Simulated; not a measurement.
**Magnetic state of hypothetical RbCrBr3 from several starts**

Aim: find out whether hypothetical RbCrBr3 carries moments, and which collinear order costs least.

Calculated with an electronic-structure code; r²SCAN with U = 1.4 eV on Cr d; plane-wave spin-polarised DFT, collinear, default PAW files, relaxation of atoms and cell.

Most raw output is cut from this account.

## 1. The structure

Symmetry: P4/mmm, No. 123, tetragonal system. Conventional cell: a = 4.565 Å, b = 4.565 Å, c = 5.130 Å, α = 90.00°, β = 90.00°, γ = 90.00°. Nearest to Rb lie 12 Br at 3.23 to 3.43 Å. Cr has 6 Br at 2.28 to 2.57 Å nearest. Nearest to Br lie 2 Cr at 2.57 Å and 4 Rb at 3.23 Å. Br has 2 Cr at 2.28 Å and 4 Rb at 3.43 Å nearest. invented: KCrF3 (P4/mmm) with Br for F, Rb for K. Farther neighbours and most contacts between anions are not listed.

## 2. Coarse relaxation

Cell and atoms are relaxed together, until forces and stress fall under their thresholds.

Contents of input.yaml:

```yaml
crystal:
  lattice:
    - [4.565044, 0.0, 0.0]
    - [0.0, 4.565044, 0.0]
    - [0.0, 0.0, 5.130462]
  atoms:
    - { symbol: Rb, position: [0.5, 0.5, 0.5] }
    - { symbol: Cr, position: [0.0, 0.0, 0.0], spin: 3.0 }
    - { symbol: Br, position: [0.0, 0.0, 0.5] }
    - { symbol: Br, position: [0.0, 0.5, 0.0] }
    - { symbol: Br, position: [0.5, 0.0, 0.0] }
magnetization:
  spin_polarized: true
kpoints:
  mp_grid: { grid: [4, 4, 4] }
hamiltonian:
  xc: r2scan
  hubbard: { sites: [{ species: Cr, l: d, u_eff: 1.4 }] }
scf:
  occupations: { method: fermi_dirac, width: 0.02 }
  lower_state_search: "off"
relax:
  adjacent_minimum: "off"
  f_tol: 0.05
  max_steps: 40
  cell: { stress_tol: 0.5 }
```

Started as:

```console
dft run input.yaml --threads 2 --pin off --max-ram 5120MiB --backend cpu --events-out ev --progress --plain --runs-dir out
```

Elapsed: 64 s, on 2 threads of Arm Neoverse V2, shared host; peak memory 0.86 GiB; 2.1 min of CPU time.

Relaxation path:

```tsv
step	energy less that of the first step (eV)	largest force component (eV/Å)	pressure (GPa)	volume (Å³)
1	0.0000	0.0000	24.56	106.92
2	-1.6220	0.0000	11.63	120.84
3	-2.3646	0.0000	4.00	135.72
4	-2.5275	0.0000	1.06	144.93
5	-2.5562	0.0000	-0.01	148.81
6*	-2.5673	0.0000	-0.01	148.81
```

Relaxation steps marked * repeat the geometry before them on a plane-wave basis chosen anew for their cell, so energy and pressure can jump there.

The run keeps the 16 symmetry operations that it works with, so distortions that break them were not tested.

```tsv
cell as run	before	after	change
a (Å)	4.565	5.264	+15.3 %
b (Å)	4.565	5.264	+15.3 %
c (Å)	5.130	5.370	+4.7 %
volume (Å³/atom)	21.38	29.76	+39.2 %
```

Final coordinates:

```xyz
5
Lattice="5.2643 0.0000 0.0000 0.0000 5.2643 0.0000 0.0000 0.0000 5.3697" Properties=species:S:1:pos:R:3 pbc="T T T"
Rb    2.6321    2.6321    2.6848
Cr    0.0000    0.0000    0.0000
Br    0.0000    0.0000    2.6848
Br    0.0000    2.6321    0.0000
Br    2.6321    0.0000    0.0000
```

The relaxation ends with a pressure of -0.01 GPa.

## 3. Relaxation

This relaxation starts from the cell in which the run before ended, with a plane-wave basis chosen for that cell.

input.yaml, the sections that differ from step 2:

```yaml
crystal:
  lattice:
    - [5.2642887, 0.0, 0.0]
    - [0.0, 5.2642887, 0.0]
    - [0.0, 0.0, 5.36968388]
  atoms:
    - { symbol: Rb, position: [0.5, 0.5, 0.5] }
    - { symbol: Cr, position: [0.0, 0.0, 0.0], spin: 3.0 }
    - { symbol: Br, position: [0.0, 0.0, 0.5] }
    - { symbol: Br, position: [0.0, 0.5, 0.0] }
    - { symbol: Br, position: [0.5, 0.0, 0.0] }
relax:
  adjacent_minimum: "off"
  f_tol: 0.01
  max_steps: 60
  cell: {}
# magnetization, kpoints, hamiltonian, scf: as in step 2
```

Elapsed: 48 s, on 2 threads; peak memory 0.86 GiB; 93 s of CPU time.

The steps of the relaxation:

```tsv
step	energy less that of the first step (eV)	largest force component (eV/Å)	pressure (GPa)	volume (Å³)
1	0.0000	0.0000	-0.01	148.81
2	-0.0001	0.0000	0.00	148.78
3	-0.0001	0.0000	0.00	148.82
4*	-0.0001	0.0000	0.00	148.82
```

Relaxation steps marked * repeat the geometry before them on a plane-wave basis chosen anew for their cell, so energy and pressure can jump there.

The run keeps the 16 symmetry operations that it works with, so distortions that break them were not tested.

```tsv
conventional cell, symmetrised	before	after	change
a (Å)	5.264	5.259	-0.1 %
b (Å)	5.264	5.259	-0.1 %
c (Å)	5.370	5.382	+0.2 %
volume (Å³/atom)	29.76	29.76	+0.0 %
```

The cell grew by 0.0 % in volume.

## 4. Run 1 (ferro +)

The first start has every moment pointing the same way.

input.yaml, the sections that differ from step 3:

```yaml
crystal:
  lattice:
    - [5.25860831, 0.0, 0.0]
    - [0.0, 5.25860831, 0.0]
    - [0.0, 0.0, 5.38174749]
  atoms:
    - { symbol: Rb, position: [0.5, 0.5, 0.5] }
    - { symbol: Cr, position: [0.0, 0.0, 0.0], spin: 3.0 }
    - { symbol: Br, position: [0.0, 0.0, 0.5] }
    - { symbol: Br, position: [0.0, 0.5, 0.0] }
    - { symbol: Br, position: [0.5, 0.0, 0.0] }
scf:
  occupations: { method: fermi_dirac, width: 0.02 }
checkpoint:
  write: ground.run
  compress: false
  write_wavefunctions: false
  write_every: 100000
# magnetization, kpoints, hamiltonian: as in step 3
# relax: removed
```

It took 14 s on 2 threads; peak memory 0.77 GiB.

Site moment by atom:

```tsv
atom	site moment (μB)
Rb1	0.00
Cr2	3.71
Br3	-0.03
Br4	-0.04
Br5	-0.04
```

The run ends ferromagnetic, with moments up to 3.71 μB.

## 5. Run 2 (antiferro q=(0,1/2,1/2) +−)

Wavevectors q are in fractions of the reciprocal vectors of the first cell as typed.

Opposed moments come next; the k mesh has the same density, so that energies compare.

The shells start from the occupation matrices of the lowest run so far, in the hope that the orders share one orbital state.

The cell is doubled to 10 atoms to hold this order.

Contents of input.yaml:

```yaml
crystal:
  lattice:
    - [5.25860831, 0.0, 0.0]
    - [0.0, 10.51721662, 0.0]
    - [0.0, 5.25860831, 5.38174749]
  atoms:
    - { symbol: Rb, position: [0.5, 0.0, 0.5] }
    - { symbol: Rb, position: [0.5, 0.5, 0.5] }
    - { symbol: Cr, position: [0.0, 0.0, 0.0], spin: 3.0 }
    - { symbol: Cr, position: [0.0, 0.5, 0.0], spin: -3.0 }
    - { symbol: Br, position: [0.0, 0.75, 0.5] }
    - { symbol: Br, position: [0.0, 0.25, 0.5] }
    - { symbol: Br, position: [0.0, 0.25, 0.0] }
    - { symbol: Br, position: [0.0, 0.75, 0.0] }
    - { symbol: Br, position: [0.5, 0.0, 0.0] }
    - { symbol: Br, position: [0.5, 0.5, 0.0] }
magnetization:
  spin_polarized: true
kpoints:
  mp_grid: { grid: [4, 2, 4] }
hamiltonian:
  xc: r2scan
  hubbard:
    occupation_matrices:
      a1_more:
        matrix:
          - [0.7875, 0.0, 0.0, 0.0, 0.0]
          - [0.0, 0.9929, 0.0, 0.0, 0.0]
          - [0.0, 0.0, 0.9929, 0.0, 0.0]
          - [0.0, 0.0, 0.0, 0.56, 0.0]
          - [0.0, 0.0, 0.0, 0.0, 0.9922]
      a1_less:
        matrix:
          - [0.1021, 0.0, 0.0, 0.0, 0.0]
          - [0.0, 0.0375, 0.0, 0.0, 0.0]
          - [0.0, 0.0, 0.0375, 0.0, 0.0]
          - [0.0, 0.0, 0.0, 0.1165, 0.0]
          - [0.0, 0.0, 0.0, 0.0, 0.0406]
    sites:
      - { site: 2, l: d, u_eff: 1.4, starting_ns: [{ spin: up, occupation_matrix: a1_more }, { spin: down, occupation_matrix: a1_less }] }
      - { site: 3, l: d, u_eff: 1.4, starting_ns: [{ spin: up, occupation_matrix: a1_less }, { spin: down, occupation_matrix: a1_more }] }
scf:
  occupations: { method: fermi_dirac, width: 0.02 }
  lower_state_search: "off"
checkpoint:
  write: ground.run
  compress: false
  write_wavefunctions: false
  write_every: 100000
output:
  write_density: true
  write_potential: true
  elf: true
  volumetric_format: npy
```

Wall time 4.7 min (2 threads); peak memory 2 GiB.

Residual by cycle:

cycle, log10 residual and a bar from the least value:
```
        1        0.7 ##############################
        5       -1.0 #######################
       10       -2.6 #################
       14       -2.5 #################
       18       -2.9 ################
       22       -1.9 ####################
       27       -2.4 ##################
       31       -1.6 #####################
       35       -2.4 ##################
       39       -2.3 ##################
       44       -3.7 #############
       48       -6.9
```

The run was cut off at its time limit.

After 48 cycles the residual stands at 1.3e-7.

The program's message: “Error: SIGTERM received: cancelled by the caller after 48 completed SCF iterations”

## 6. Order 3, typed as antiferro q=(0,1/2,0) +−

The density is converged from the given moments; the state reached depends on that start.

The shells start from the occupation matrices of the lowest run so far, in the hope that the orders share one orbital state.

The cell is doubled to 10 atoms to hold this order.

input.yaml: that of step 5 with these lines changed.

```diff
@@ -4,10 +4,10 @@
     - [0.0, 10.51721662, 0.0]
-    - [0.0, 5.25860831, 5.38174749]
+    - [0.0, 0.0, 5.38174749]
   atoms:
-    - { symbol: Rb, position: [0.5, 0.0, 0.5] }
-    - { symbol: Rb, position: [0.5, 0.5, 0.5] }
+    - { symbol: Rb, position: [0.5, 0.25, 0.5] }
+    - { symbol: Rb, position: [0.5, 0.75, 0.5] }
     - { symbol: Cr, position: [0.0, 0.0, 0.0], spin: 3.0 }
     - { symbol: Cr, position: [0.0, 0.5, 0.0], spin: -3.0 }
-    - { symbol: Br, position: [0.0, 0.75, 0.5] }
-    - { symbol: Br, position: [0.0, 0.25, 0.5] }
+    - { symbol: Br, position: [0.0, 0.0, 0.5] }
+    - { symbol: Br, position: [0.0, 0.5, 0.5] }
     - { symbol: Br, position: [0.0, 0.25, 0.0] }
@@ -49,6 +49 @@
   write_every: 100000
-output:
-  write_density: true
-  write_potential: true
-  elf: true
-  volumetric_format: npy
```

Elapsed: 46 s, on 2 threads; peak memory 1.5 GiB; 89 s of CPU time.

Site moment by atom:

```tsv
atom	site moment (μB)
Rb1	0.00
Rb2	0.00
Cr3	3.69
Cr4	-3.69
Br5	-0.01
Br6	0.01
Br7	0.00
Br8	0.00
Br9	-0.04
Br10	0.04
```

The run ends antiferromagnetic, with moments up to 3.69 μB, 18.8 meV an atom above the first run in free energy.

## 7. Run 4 (antiferro q=(1/2,1/2,1/2) +−)

A self-consistent run from these starting moments shows which magnetic state they lead to.

The shells start from the occupation matrices of the lowest run so far, in the hope that the orders share one orbital state.

The cell is doubled to 10 atoms to hold this order.

This run holds the same structure in another cell (a 5.259 → 10.517 Å, b 10.517 → 7.437 Å, c 5.382 → 7.524 Å, α 90.0 → 60.4°, β 90.0 → 45.7°, γ 90.0 → 45.0°).

input.yaml, the sections that differ from step 6:

```yaml
crystal:
  lattice:
    - [10.51721662, 0.0, 0.0]
    - [5.25860831, 5.25860831, 0.0]
    - [5.25860831, 0.0, 5.38174749]
  atoms:
    - { symbol: Rb, position: [0.75, 0.5, 0.5] }
    - { symbol: Rb, position: [0.25, 0.5, 0.5] }
    - { symbol: Cr, position: [0.0, 0.0, 0.0], spin: 3.0 }
    - { symbol: Cr, position: [0.5, 0.0, 0.0], spin: -3.0 }
    - { symbol: Br, position: [0.75, 0.0, 0.5] }
    - { symbol: Br, position: [0.25, 0.0, 0.5] }
    - { symbol: Br, position: [0.75, 0.5, 0.0] }
    - { symbol: Br, position: [0.25, 0.5, 0.0] }
    - { symbol: Br, position: [0.25, 0.0, 0.0] }
    - { symbol: Br, position: [0.75, 0.0, 0.0] }
kpoints:
  mp_grid: { grid: [2, 4, 4] }
# magnetization, hamiltonian, scf, checkpoint: as in step 6
```

Wall time 58 s (2 threads); peak memory 1.9 GiB; 1.9 min of CPU time.

The run ends antiferromagnetic, with moments up to 3.59 μB, 44.0 meV an atom above the first run in free energy.

## 8. Ranking

Lowest of the starts tried; no proof of the ground state. Ranking, by row:

```tsv
typed order	final state	order kept	energy over the lowest (meV an atom)	energy (meV a magnetic atom)	largest moment (μB)	net moment (μB a cell)	atoms
ferro +	ferromagnetic	yes	0	0	3.709	4	5
antiferro q=(0,1/2,0) +-	antiferromagnetic	yes	18.85	94.24	3.686	0	10
antiferro q=(1/2,1/2,1/2) +-	antiferromagnetic	yes	44.04	220.2	3.593	0	10
```

## 9. Do the couplings give these energies?

Couplings from a run on the lowest state (constrained moments), for some of the shells:

```tsv
pair	distance (Å)	mean J (meV)	range within the shell (meV)
Cr–Cr	5.26	13.9	0
Cr–Cr	5.38	16.4	0
Cr–Cr	7.44	0.153	0
Cr–Cr	7.52	0.362	0
```

With E = −Σ J e·e over ordered pairs, summed pair by pair out to 9.18 Å, the orders cost (meV a magnetic atom):

```tsv
typed order	self-consistent	from the couplings
ferro +	0.0	0.0
antiferro q=(0,1/2,0) +-	94.2	59.9
antiferro q=(1/2,1/2,1/2) +-	220.2	177.0
```

## 10. Summary of results

| Quantity | Value |
| --- | --- |
| lowest state found | ferromagnetic (typed ferro +) |
| largest site moment in that state | 3.71 μB |
| net moment a cell in that state | 4 μB |
| next state | antiferromagnetic, 94.2 meV a magnetic atom higher |

Of the runs that finished, the ferromagnetic state from the start «ferro +» lies lowest, with moments up to 3.71 μB, 94 meV a magnetic atom below the next, an antiferromagnetic state. The moments on Cr change by no more than 4 % between the orders, so they keep their size. The couplings rank the orders as the self-consistent runs do; the largest miss is 43.2 meV, on an order at 220 meV. Not in the ranking, since the run did not finish: «antiferro q=(0,1/2,1/2) +−». Over both relaxations the volume changed by +39.2 %. The shortest Cr–Cr distance went from 4.57 to 5.26 Å.

**Limits.** Only the starts of this study were tried; further patterns, canted and longer-period orders are not in the ranking. The compound is invented; its stability against other structures was not tested.

[Logs and program files are shortened in this print: banners, set-up blocks, solver, clock and traceback lines can be left out without a mark of their own.]

[Logs are printed without paths, hosts, clocks, repeated set-up lines and the standing remarks that a program may print on its own settings, such as how far it seeks lower states.]

[Hosts, paths, dates, database ids (printed as entryN), source tags and the programs' standing remarks are cut or masked in the printed files.]

[Where a cell is said to come from a database of computed structures, the database is the Materials Project.]
